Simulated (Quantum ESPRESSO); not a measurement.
**SrO: deformation potentials from strained cells**

What does a small strain do to the gap and valleys of SrO? The cell was relaxed beforehand at this level; its volume lies 6.1 % under that of the starting entry.

Main program and level: Quantum ESPRESSO 7.5; DFT LDA, scalar-relativistic, plane waves, PseudoDojo norm-conserving pseudopotentials.

## (1) The structure

Symmetry: P6_3/mmc, No. 194, hexagonal system. Conventional cell: a = 4.187 Å, b = 4.187 Å, c = 5.046 Å, α = 90.00°, β = 90.00°, γ = 120.00°. Nearest to Sr lie 5 O at 2.42 to 2.52 Å. O has 5 Sr at 2.42 to 2.52 Å nearest. Farther neighbours and most contacts between anions are not listed.

## (2) Ground state

The self-consistent density of the unstrained cell, on which its band runs build.

Contents of scf.in:

```
 &control
    calculation='scf',
    prefix='x',
    outdir='./tmp',
    pseudo_dir='./pseudo',
    tprnfor=.true.,
    tstress=.true.,
 /
 &system
    ibrav=0,
    nat=4,
    ntyp=2,
    ecutwfc=84.0,
    occupations='fixed',
    nbnd=18,
 /
 &electrons
    conv_thr=1.0d-12,
    mixing_beta=0.7,
    electron_maxstep=100,
 /
ATOMIC_SPECIES
 Sr     87.6200  Sr.upf
 O      15.9990  O.upf
CELL_PARAMETERS angstrom
     4.186757247    0.000000000    0.000000000
    -2.093378623    3.625838136    0.000000000
     0.000000000    0.000000000    5.046337504
ATOMIC_POSITIONS crystal
 Sr     0.333333333   0.666666667   0.937500000
 Sr     0.666666667   0.333333333   0.437500000
 O      0.333333333   0.666666667   0.437500000
 O      0.666666667   0.333333333   0.937500000
K_POINTS automatic
 6 6 6 0 0 0
```

On the command line:

```console
OMP_NUM_THREADS=1 mpirun -n 4 pw.x -nk 4 -in scf.in > scf.out
```

Output:

```text
Program PWSCF v.7.5

     This program is part of the open-source Quantum ESPRESSO suite
     for quantum simulation of materials; please cite
         "P. Giannozzi et al., J. Phys.:Condens. Matter 21 395502 (2009);
         "P. Giannozzi et al., J. Phys.:Condens. Matter 29 465901 (2017);
         "P. Giannozzi et al., J. Chem. Phys. 152 154105 (2020);
     in publications or presentations arising from this work. More details at

     Message from routine setup:
[...]
Total force =     0.000001     Total SCF correction =     0.000000

     Computing stress (Cartesian axis) and pressure

          total   stress  (Ry/bohr**3)                   (kbar)     P=       -0.17
  -0.00000101   0.00000000   0.00000000           -0.15        0.00        0.00
   0.00000000  -0.00000101  -0.00000000            0.00       -0.15       -0.00
   0.00000000  -0.00000000  -0.00000150            0.00       -0.00       -0.22

     Writing all to output data dir ./tmp/x.save/ :
     XML data file, charge density, pseudopotentials, collected wavefunctions

   JOB DONE.
[key lines of the parts left out:]
!    total energy              =    -203.61413817 Ry
convergence has been achieved in  15 iterations
```

Wall time 20 s (4 MPI ranks of Arm Neoverse V2, shared host); peak memory 0.1 GiB.

This step gave:

```
free energy                  : -2770.3115 eV
energy per atom              : -692.5779 eV
volume per atom              : 19.15 Å³
pressure                     : -0.01733 GPa
gap on the ground-state mesh : 2.654 eV
```

At this level the gap is 2.65 eV on the k-mesh of the self-consistent run, which can miss the band edges.

## (3) Curvature at the band edges

Central differences along 13 directions give the curvature at each extremum. Two step lengths are used, which the caption names.

Contents of bands.in:

```
 &control
  verbosity = 'high'
    calculation='bands',
    prefix='x',
    outdir='./tmp',
    pseudo_dir='./pseudo',
 /
 &system
  nbnd = 26
    ibrav=0,
    nat=4,
    ntyp=2,
    ecutwfc=84.0,
    occupations='fixed',
 /
 &electrons
  diago_full_acc = .true.
  diago_thr_init = 1.0d-9
    conv_thr=1.0d-12,
    mixing_beta=0.7,
    electron_maxstep=100,
 /
ATOMIC_SPECIES
 Sr     87.6200  Sr.upf
 O      15.9990  O.upf
CELL_PARAMETERS angstrom
     4.186757247    0.000000000    0.000000000
    -2.093378623    3.625838136    0.000000000
     0.000000000    0.000000000    5.046337504
ATOMIC_POSITIONS crystal
 Sr     0.333333333   0.666666667   0.937500000
 Sr     0.666666667   0.333333333   0.437500000
 O      0.333333333   0.666666667   0.437500000
 O      0.666666667   0.333333333   0.937500000
K_POINTS crystal
 212
   0.000000000  0.000000000  0.000000000 1
   0.005330745 -0.002665372  0.000000000 1
   0.000000000  0.004616560  0.000000000 1
   0.000000000  0.000000000  0.006425196 1
   0.003769406  0.001379698  0.000000000 1
   0.003769406 -0.005149104  0.000000000 1
   0.003769406 -0.001884703  0.004543300 1
   0.003769406 -0.001884703 -0.004543300 1
      [... 204 more points cut here ...]
```

On the command line:

```console
OMP_NUM_THREADS=1 mpirun -n 4 pw.x -nk 4 -in bands.in > bands.out
```

Output:

```text
[banner, memory and clock lines left out]
Program PWSCF v.7.5

     Atomic positions and unit cell read from directory:
     ./tmp/x.save/

     Message from routine setup:
     using ibrav=0 with symmetry is DISCOURAGED, use correct ibrav instead

     G-vector sticks info

     bravais-lattice index     =            0
     lattice parameter (alat)  =       7.9118  a.u.
     unit-cell volume          =     516.9626 (a.u.)^3
     number of atoms/cell      =            4
     number of atomic types    =            2
     number of electrons       =        32.00
[...]
k = 0.0053 0.0000 0.0000 (  6723 PWs)   bands (ev):

[...]
15.3570  15.3946

          k = 0.0000 0.0053 0.0000 (  6723 PWs)   bands (ev):

[...]
15.3570  15.3946

          k = 0.0000 0.0000 0.0053 (  6723 PWs)   bands (ev):

[...]
15.3561  15.3561

     [... levels at further points cut ...]
          k = 0.3641 0.5466-0.0308 (  6718 PWs)   bands (ev):

[...]
-6.2670  -6.2285   5.2332   5.2450   5.9192   5.9204   5.9295   6.1934
     9.8520   9.8754  13.5741  13.7385  14.0930  14.6079  14.9543  15.9123
    16.2921  17.3464

     XML data file, pseudopotentials, collected wavefunctions
```

Run time: 88 s. Hardware: 4 MPI ranks; peak memory 0.09 GiB; 5.9 min of CPU time.

Numbers from this step:

| Property | Result |
| --- | --- |
| gap | 2.654 eV |
| least direct gap at the extrema | 2.654 eV |

Principal masses from central differences at 0.008 and 0.03 1/Å; none where several bands meet, where no mass tensor could be fitted or where the gap at the point is too small for a parabola; 0.04 and 0.08 1/Å away from Γ, extrapolated to zero step, since the plane-wave count jumps with k. Band extrema:

```
      band  point      k1      k2  k3  valleys in the zone  degeneracy  E - E_VBM (eV)  direct gap there (eV)  m1 (m_e)  m2 (m_e)  m3 (m_e)  DOS mass of one valley (m_e)  conductivity mass (m_e)  non-parabolicity (1/eV)
conduction      Γ       0       0   0                    1           1           2.654                  2.654     0.356     0.356     0.477                         0.393                    0.389                        -
conduction      K  0.3333  0.3333   0                    2           1            3.57                  3.606     0.551     0.686     0.686                         0.638                    0.634                        -
   valence      Γ       0       0   0                    1           1               0                  2.654     0.315      3.92      3.92                          1.69                    0.815                        -
   valence      K  0.3333  0.3333   0                    2           1         -0.0361                  3.606       1.6       1.6      1.81                          1.67                     1.67                        -
```

The refined gap is 2.654 eV, within a few meV of the value on the ground-state mesh.

## (4) Ground state of the strained cell: uniform, +1 %

Uniform scaling of the cell gives the volume potentials and the stiffness against it.

The cell differs from the one that the last finished run ended in (a 4.187 → 4.229 Å, b 4.187 → 4.229 Å, c 5.046 → 5.097 Å).

scf.in: that of step 2 with these lines changed.

```diff
@@ -17,3 +17,3 @@
  &electrons
-    conv_thr=1.0d-12,
+    conv_thr=1.0d-10,
     mixing_beta=0.7,
@@ -25,5 +25,5 @@
 CELL_PARAMETERS angstrom
-     4.186757247    0.000000000    0.000000000
-    -2.093378623    3.625838136    0.000000000
-     0.000000000    0.000000000    5.046337504
+     4.228624820    0.000000000    0.000000000
+    -2.114312410    3.662096517    0.000000000
+     0.000000000    0.000000000    5.096800879
 ATOMIC_POSITIONS crystal
@@ -34,2 +34,2 @@
 K_POINTS automatic
- 6 6 6 0 0 0
+ 6 6 4 0 0 0
```

On the command line:

```console
OMP_NUM_THREADS=1 mpirun -n 4 pw.x -nk 4 -in scf.in > scf.out
```

Output:

```text
[banner, memory and clock lines left out]
Program PWSCF v.7.5

     Message from routine setup:
     using ibrav=0 with symmetry is DISCOURAGED, use correct ibrav instead

     G-vector sticks info

     bravais-lattice index     =            0
     lattice parameter (alat)  =       7.9909  a.u.
     unit-cell volume          =     532.6270 (a.u.)^3
     number of atoms/cell      =            4
     number of atomic types    =            2
     number of electrons       =        32.00
[...]
atom    4 type  2   force =     0.00000000    0.00000000    0.00000045

     Total force =     0.000001     Total SCF correction =     0.000000

     Computing stress (Cartesian axis) and pressure

          total   stress  (Ry/bohr**3)                   (kbar)     P=      -23.62
  -0.00015436  -0.00000000   0.00000000          -22.71       -0.00        0.00
   0.00000000  -0.00015436  -0.00000000            0.00      -22.71       -0.00
   0.00000000  -0.00000000  -0.00017293            0.00       -0.00      -25.44

     XML data file, charge density, pseudopotentials, collected wavefunctions
[key lines of the parts left out:]
!    total energy              =    -203.61282026 Ry
convergence has been achieved in  14 iterations
```

It took 16 s on 4 MPI ranks; peak memory 0.24 GiB; 63 s of CPU time.

A gap read on the k-mesh alone can miss the band edges.

## (5) Strained cell: uniform, +1 %

The levels at the band extrema in this cell.

Contents of bands.in:

```
 &control
  verbosity = 'high'
    calculation='bands',
    prefix='x',
    outdir='./tmp',
    pseudo_dir='./pseudo',
 /
 &system
  nbnd = 23
    ibrav=0,
    nat=4,
    ntyp=2,
    ecutwfc=84.0,
    occupations='fixed',
 /
 &electrons
  diago_full_acc = .true.
  diago_thr_init = 1.0d-9
    conv_thr=1.0d-10,
    mixing_beta=0.7,
    electron_maxstep=100,
 /
ATOMIC_SPECIES
 Sr     87.6200  Sr.upf
 O      15.9990  O.upf
CELL_PARAMETERS angstrom
     4.228624820    0.000000000    0.000000000
    -2.114312410    3.662096517    0.000000000
     0.000000000    0.000000000    5.096800879
ATOMIC_POSITIONS crystal
 Sr     0.333333333   0.666666667   0.937500000
 Sr     0.666666667   0.333333333   0.437500000
 O      0.333333333   0.666666667   0.437500000
 O      0.666666667   0.333333333   0.937500000
K_POINTS crystal
 2
   0.000000000  0.000000000  0.000000000 1
   0.000000000  0.000000000  0.000000000 1
```

On the command line:

```console
OMP_NUM_THREADS=1 mpirun -n 4 pw.x -nk 4 -in bands.in > bands.out
```

Output:

```text
[banner, memory and clock lines left out]
Program PWSCF v.7.5

     Atomic positions and unit cell read from directory:
     ./tmp/x.save/

     Message from routine setup:
     using ibrav=0 with symmetry is DISCOURAGED, use correct ibrav instead

     Message from routine divide_et_impera:
     suboptimal parallelization: some nodes have no k-points

     G-vector sticks info

     bravais-lattice index     =            0
     lattice parameter (alat)  =       7.9909  a.u.
     unit-cell volume          =     532.6270 (a.u.)^3
     number of atoms/cell      =            4
[...]
ethr =  1.00E-09,  avg # of iterations = 48.0

     End of band structure calculation

          k = 0.0000 0.0000 0.0000 (  6947 PWs)   bands (ev):

   -26.0697 -25.8728  -8.7375  -8.7265  -8.7223  -8.2567  -8.2567  -7.9156
    -7.9156  -7.7051   4.8500   4.8500   5.0600   5.0600   5.7012   5.9551
     8.5199  12.0817  12.0817  13.1894  14.1473  14.6592  14.6592

          k = 0.0000 0.0000 0.0000 (  6947 PWs)   bands (ev):

   -26.0697 -25.8728  -8.7375  -8.7265  -8.7223  -8.2567  -8.2567  -7.9156
    -7.9156  -7.7051   4.8500   4.8500   5.0600   5.0600   5.7012   5.9551
     8.5199  12.0817  12.0817  13.1894  14.1473  14.6592  14.6592

     XML data file, pseudopotentials, collected wavefunctions
```

The job ended after 2.4 s (4 MPI ranks; peak memory 0.24 GiB).

From the highest filled level of the list; bands 1 to 16 are filled. Levels at the listed points:

```
k1  k2  k3  band 14 (eV)  band 15 (eV)  band 16 (eV)  band 17 (eV)  band 18 (eV)  band 19 (eV)
 0   0   0       -0.8951       -0.2538             0         2.565         6.127         6.127
 0   0   0       -0.8951       -0.2538             0         2.565         6.127         6.127
```

## (6) Ground state of the strained cell: uniform, -1 %

The same strain reversed: the difference of the two runs gives the linear term.

The cell differs from the one that the last finished run ended in (a 4.229 → 4.145 Å, b 4.229 → 4.145 Å, c 5.097 → 4.996 Å).

scf.in: that of step 4 with these lines changed.

```diff
@@ -25,5 +25,5 @@
 CELL_PARAMETERS angstrom
-     4.228624820    0.000000000    0.000000000
-    -2.114312410    3.662096517    0.000000000
-     0.000000000    0.000000000    5.096800879
+     4.144889675    0.000000000    0.000000000
+    -2.072444837    3.589579754    0.000000000
+     0.000000000    0.000000000    4.995874129
 ATOMIC_POSITIONS crystal
```

On the command line:

```console
OMP_NUM_THREADS=1 mpirun -n 4 pw.x -nk 4 -in scf.in > scf.out
```

Output:

```text
[banner, memory and clock lines left out]
Program PWSCF v.7.5

     Message from routine setup:
     using ibrav=0 with symmetry is DISCOURAGED, use correct ibrav instead

     G-vector sticks info

     bravais-lattice index     =            0
     lattice parameter (alat)  =       7.8327  a.u.
     unit-cell volume          =     501.6083 (a.u.)^3
     number of atoms/cell      =            4
     number of atomic types    =            2
     number of electrons       =        32.00
[...]
Total force =     0.000001     Total SCF correction =     0.000000
     SCF correction compared to forces is large: reduce conv_thr to get better values

     Computing stress (Cartesian axis) and pressure

          total   stress  (Ry/bohr**3)                   (kbar)     P=       26.89
   0.00017507  -0.00000000  -0.00000000           25.75       -0.00       -0.00
  -0.00000000   0.00017507  -0.00000000           -0.00       25.75       -0.00
   0.00000000   0.00000000   0.00019815            0.00        0.00       29.15

     XML data file, charge density, pseudopotentials, collected wavefunctions
[key lines of the parts left out:]
!    total energy              =    -203.61271285 Ry
convergence has been achieved in  12 iterations
```

Elapsed: 14 s, on 4 MPI ranks; peak memory 0.24 GiB; 55 s of CPU time.

The run ends at a pressure of 2.69 GPa.

## (7) Strained cell: uniform, -1 %

bands.in: that of step 5 with these lines changed.

```diff
@@ -26,5 +26,5 @@
 CELL_PARAMETERS angstrom
-     4.228624820    0.000000000    0.000000000
-    -2.114312410    3.662096517    0.000000000
-     0.000000000    0.000000000    5.096800879
+     4.144889675    0.000000000    0.000000000
+    -2.072444837    3.589579754    0.000000000
+     0.000000000    0.000000000    4.995874129
 ATOMIC_POSITIONS crystal
```

On the command line:

```console
OMP_NUM_THREADS=1 mpirun -n 4 pw.x -nk 4 -in bands.in > bands.out
```

Output:

```text
[banner, memory and clock lines left out]
Program PWSCF v.7.5

     Atomic positions and unit cell read from directory:
     ./tmp/x.save/

     Message from routine setup:
     using ibrav=0 with symmetry is DISCOURAGED, use correct ibrav instead

     Message from routine divide_et_impera:
     suboptimal parallelization: some nodes have no k-points

     G-vector sticks info

     bravais-lattice index     =            0
     lattice parameter (alat)  =       7.8327  a.u.
     unit-cell volume          =     501.6083 (a.u.)^3
     number of atoms/cell      =            4
[...]
ethr =  1.00E-09,  avg # of iterations = 51.0

     End of band structure calculation

          k = 0.0000 0.0000 0.0000 (  6519 PWs)   bands (ev):

   -25.2718 -25.0179  -8.2550  -8.1994  -8.0554  -7.4891  -7.4891  -7.0800
    -7.0800  -6.8371   5.3221   5.3221   5.6070   5.6070   6.4201   6.5463
     9.2894  12.8006  12.8006  14.1243  15.0417  15.6571  15.6571

          k = 0.0000 0.0000 0.0000 (  6519 PWs)   bands (ev):

   -25.2718 -25.0179  -8.2550  -8.1994  -8.0554  -7.4891  -7.4891  -7.0800
    -7.0800  -6.8371   5.3221   5.3221   5.6070   5.6070   6.4201   6.5463
     9.2894  12.8006  12.8006  14.1243  15.0417  15.6571  15.6571

     XML data file, pseudopotentials, collected wavefunctions
```

Elapsed: 2.3 s, on 4 MPI ranks; peak memory 0.24 GiB; 8.9 s of CPU time.

From the highest filled level of the list; bands 1 to 16 are filled. Levels at the listed points:

```
k1  k2  k3  band 14 (eV)  band 15 (eV)  band 16 (eV)  band 17 (eV)  band 18 (eV)  band 19 (eV)
 0   0   0       -0.9392       -0.1261             0         2.743         6.254         6.254
 0   0   0       -0.9392       -0.1261             0         2.743         6.254         6.254
```

## (8) Ground state of the strained cell: along x, +1 %

A stretch along x gives the potentials and stresses for that axis.

The cell differs from the one that the last finished run ended in (a 4.145 → 4.229 Å, b 4.145 → 4.197 Å, c 4.996 → 5.046 Å, γ 120.0 → 120.2°).

Contents of relax.in:

```
 &control
    calculation='relax',
    prefix='x',
    outdir='./tmp',
    pseudo_dir='./pseudo',
    tprnfor=.true.,
    tstress=.true.,
    forc_conv_thr=1.5d-04,
    etot_conv_thr=1.0d-06,
    nstep=40,
 /
 &system
    ibrav=0,
    nat=4,
    ntyp=2,
    ecutwfc=84.0,
    occupations='fixed',
    nbnd=18,
 /
 &electrons
    conv_thr=1.0d-10,
    mixing_beta=0.7,
    electron_maxstep=100,
 /
 &ions
 /
ATOMIC_SPECIES
 Sr     87.6200  Sr.upf
 O      15.9990  O.upf
CELL_PARAMETERS angstrom
     4.228624820    0.000000000    0.000000000
    -2.114312410    3.625838136    0.000000000
     0.000000000    0.000000000    5.046337504
ATOMIC_POSITIONS crystal
 Sr     0.333333333   0.666666667   0.937500000
 Sr     0.666666667   0.333333333   0.437500000
 O      0.333333333   0.666666667   0.437500000
 O      0.666666667   0.333333333   0.937500000
K_POINTS automatic
 6 6 4 0 0 0
```

On the command line:

```console
OMP_NUM_THREADS=1 mpirun -n 4 pw.x -nk 4 -in relax.in > relax.out
```

Output:

```text
[banner, memory and clock lines left out]
Program PWSCF v.7.5

     Message from routine setup:
     using ibrav=0 with symmetry is DISCOURAGED, use correct ibrav instead

     G-vector sticks info

     bravais-lattice index     =            0
     lattice parameter (alat)  =       7.9909  a.u.
     unit-cell volume          =     522.1322 (a.u.)^3
     number of atoms/cell      =            4
     number of atomic types    =            2
     number of electrons       =        32.00
[...]
bfgs converged in   6 scf cycles and   5 bfgs steps
     (criteria: energy <  1.0E-06 Ry, force <  1.5E-04 Ry/Bohr)

     End of BFGS Geometry Optimization

     Final energy             =    -203.6139092991 Ry

     File ./tmp/x.bfgs deleted, as requested
Begin final coordinates

ATOMIC_POSITIONS (crystal)
[...]
O                0.3328243466        0.6656486942        0.4375002485
O                0.6671756534        0.3343513058        0.9375002485
End final coordinates

     XML data file, charge density, pseudopotentials, collected wavefunctions
[key lines of the parts left out:]
!    total energy              =    -203.61390930 Ry
convergence has been achieved in   5 iterations
```

Wall time 85 s (4 MPI ranks); peak memory 0.24 GiB.

The steps of the relaxation:

```
step  energy less that of the first step (eV)  largest force (eV/Å)
   1                                   0.0000                0.0651
   2                                  -0.0002                0.0508
   3                                  -0.0004                0.0351
   4                                  -0.0005                0.0120
   5                                  -0.0006                0.0019
   6                                  -0.0006                0.0018
```

From the first step to the last the energy fell by 0.001 eV, and the largest move was 0.006 Å (Sr2 and 1 other atom alike).

(Continued in part 2 of 3.)

[Launcher and loader lines and one remark on files are left out of these logs.]

[Logs are printed without paths, hosts, clocks, repeated set-up lines and the standing remarks that a program may print on its own settings, such as how far it seeks lower states.]

[Hosts, paths, dates, database ids (printed as entryN), source tags and the programs' standing remarks are cut or masked in the printed files.]
